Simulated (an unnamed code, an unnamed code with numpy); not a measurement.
# BeSe: gap against V/V0, fitted and tested on a withheld row

The database entry behind the starting cell differs from later determinations by our own check (about 1.3 % short), so it need not match the best structure at ambient conditions.

System: BeSe, 1 Be and 1 Se in the cell, space group F-43m. Cell as run: a = 3.593, b = 3.593, c = 3.593 Å, angles 60.0, 60.0, 60.0°, 2 atoms. From the study “BeSe: band edges against volume”.

Method: DFT LDA, scalar-relativistic, plane waves, PAW (unnamed code). Settings shared by all rows: cutoff 420 eV, 10×10×10 k-mesh. A parabola through the 4 points from -4.4 to 5.9 GPa with the conduction minimum at X gives a gap of 2.40 eV and a slope of -26 meV/GPa at zero pressure. Semilocal functionals usually give gaps that are too small, and light masses that are too light along with them. Spin–orbit coupling is left out, which can shift and split bands of the heavier elements.

The table, with one value held back:

| V/V0 | gap (eV) |
| --- | --- |
| 0.85 | 1.9909 |
| 0.9 | 2.1485 |
| 0.94 | 2.2589 |
| 0.97 | 2.3336 |
| 1.03 | ? |
| 1.06 | 2.5223 |

Q: What gap should the row at V/V0 = 1.03 hold? Fit a suitable law to the other rows.

**Law.** While the same band edges bound the gap, it moves smoothly with the deformation; a parabola in u = ln(V/0.97) holds the slope and its change. In symbols, E_g = c0 + c1 u + c2 u², with gap in eV.

**Fit.** Least squares on 5 rows gives c0 = 2.33369, c1 = 2.3143 and c2 = -2.1287.

| V/V0 | u | computed | fit | computed − fit |
| --- | --- | --- | --- | --- |
| 0.85 | -0.13206 | 1.9909 | 1.99094 | -0.00004 |
| 0.9 | -0.074901 | 2.1485 | 2.14840 | 0.00010 |
| 0.94 | -0.031416 | 2.2589 | 2.25888 | 0.00002 |
| 0.97 | 0 | 2.3336 | 2.33369 | -0.00009 |
| 1.06 | 0.088728 | 2.5223 | 2.52227 | 0.00003 |

The slope at u = 0 is 2.31 eV per unit of ln V, the volume deformation potential of the gap.

**Prediction.** At V/V0 = 1.03, u = 0.060018, so the law predicts 2.46492 eV. The computed value is 2.4649 eV, within one unit of its last digit of the prediction. The row lies between fitted rows, so this is an interpolation. The miss is of the size of the rounding of the printed values.

Measured cost of this study's runs, whether or not they are used above (unnamed code, LDA, BeSe, 2 atoms, cutoff 420 eV), all on 4 threads of Arm Neoverse V2, shared host:

| run | k-mesh | dense mesh | runs | wall time |
| --- | --- | --- | --- | --- |
| SCF | 6×6×6 | – | 1 | 0.32 s |
| cell relaxation | 10×10×10 | – | 2 | 1.1 to 1.9 s each |
| SCF | 10×10×10 | – | 6 | 0.46 to 0.6 s each |
| SCF, dense-mesh levels and bands, from a saved state | 10×10×10 | 16×16×16 | 5 | 1.5 to 1.6 s each |
| SCF and states at listed k-points, from a saved state | 10×10×10 | – | 6 | 1.1 to 1.2 s each |
| SCF, dense-mesh levels and bands, from a saved state | 10×10×10 | 18×18×18 | 1 | 1.7 s |

[Hosts, paths, dates, database ids (printed as entryN), source tags and the programs' standing remarks are cut or masked in the printed files.]
